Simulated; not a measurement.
# CdTe: B_T against temperature, fitted and tested on a withheld row

The database entry behind the starting cell differs from later determinations by our own check (an axis about 1.1 % short against later determinations), so it need not match the best structure at ambient conditions.

System: CdTe, 1 Cd and 1 Te in the cell, space group F-43m. Cell as run: a = 4.751, b = 4.751, c = 4.751 Å, angles 60.0, 60.0, 60.0°, 2 atoms. From the study “How CdTe (F-43m) expands on warming”.

Method: DFT RPBE, scalar-relativistic, plane waves, PAW. Settings shared by all rows: cutoff 487.2 eV, 10×10×10 k-mesh, fixed occupations, 2×2×2 q-mesh. The program's warnings: phonon interpolation lacks quadrupole term and thermal expansion settings.

Quasi-harmonic; a, b, c are the run's own cell vectors.

The table, with one value held back:

```
temperature (K)  B_T (GPa)
              0      29.90
             50      29.73
            100      29.32
            150      28.88
            200      28.43
            250      27.98
         298.15      27.54
            300      27.53
            350      27.07
            400      26.62
            450      26.17
            500      25.72
            550          ?
            600      24.83
            650      24.38
            700      23.94
            750      23.50
            800      23.05
```

Q: What B_T should the row at temperature = 550 K hold? Fit a suitable law to the other rows.

**Law.** Once most modes are excited, both the growth of the volume and the vibrations' own part of the curvature go almost in proportion to T, so B_T is close to a straight line. Only rows from 300 K up are used. In symbols, B_T = c0 + c1 τ, τ = T/100 K, with B_T in GPa.

**Fit.** Least squares on 10 rows: the means are 5.5 for τ and 25.281 for the value; the sums about the means are Sxx = 27.5 and Sxy = -24.595. So c1 = Sxy/Sxx = -0.89436 and c0 = 25.281 − c1 × 5.5 = 30.2.

```
temperature (K)    τ  computed     fit  computed − fit
            300    3     27.53  27.517           0.013
            350  3.5     27.07  27.070           0.000
            400    4     26.62  26.623          -0.003
            450  4.5     26.17  26.175          -0.005
            500    5     25.72  25.728          -0.008
            600    6     24.83  24.834          -0.004
            650  6.5     24.38  24.387          -0.007
            700    7     23.94  23.939           0.001
            750  7.5     23.50  23.492           0.008
            800    8     23.05  23.045           0.005
```

The modulus falls by 0.894 GPa for each 100 K, 3.3 % of its value at 300 K.

**Prediction.** At temperature = 550 K, τ = 5.5, so the law predicts 25.281 GPa. The computed value is 25.28 GPa, within one unit of its last digit of the prediction. The row lies between fitted rows, so this is an interpolation. The miss is of the size of the rounding of the printed values.

Cost of the run (DFPT phonons and thermal expansion, RPBE, CdTe, 2 atoms, k-mesh 10×10×10, cutoff 487.2 eV, q-mesh 2×2×2): 11 min of wall time on 4 threads of Arm Neoverse V2, shared host.

[Logs are printed without paths, hosts, clocks, repeated set-up lines and the standing remarks that a program may print on its own settings, such as how far it seeks lower states.]

[Hosts, paths, dates, database ids (printed as entryN), source tags and the programs' standing remarks are cut or masked in the printed files.]

[A step with changed settings may run another functional than the one named; its input shows which.]

[Pressures of single members of a volume series are the stress at the run's cutoff; with an incomplete basis they can lie off −dE/dV of the same runs, and they are not shown converged.]
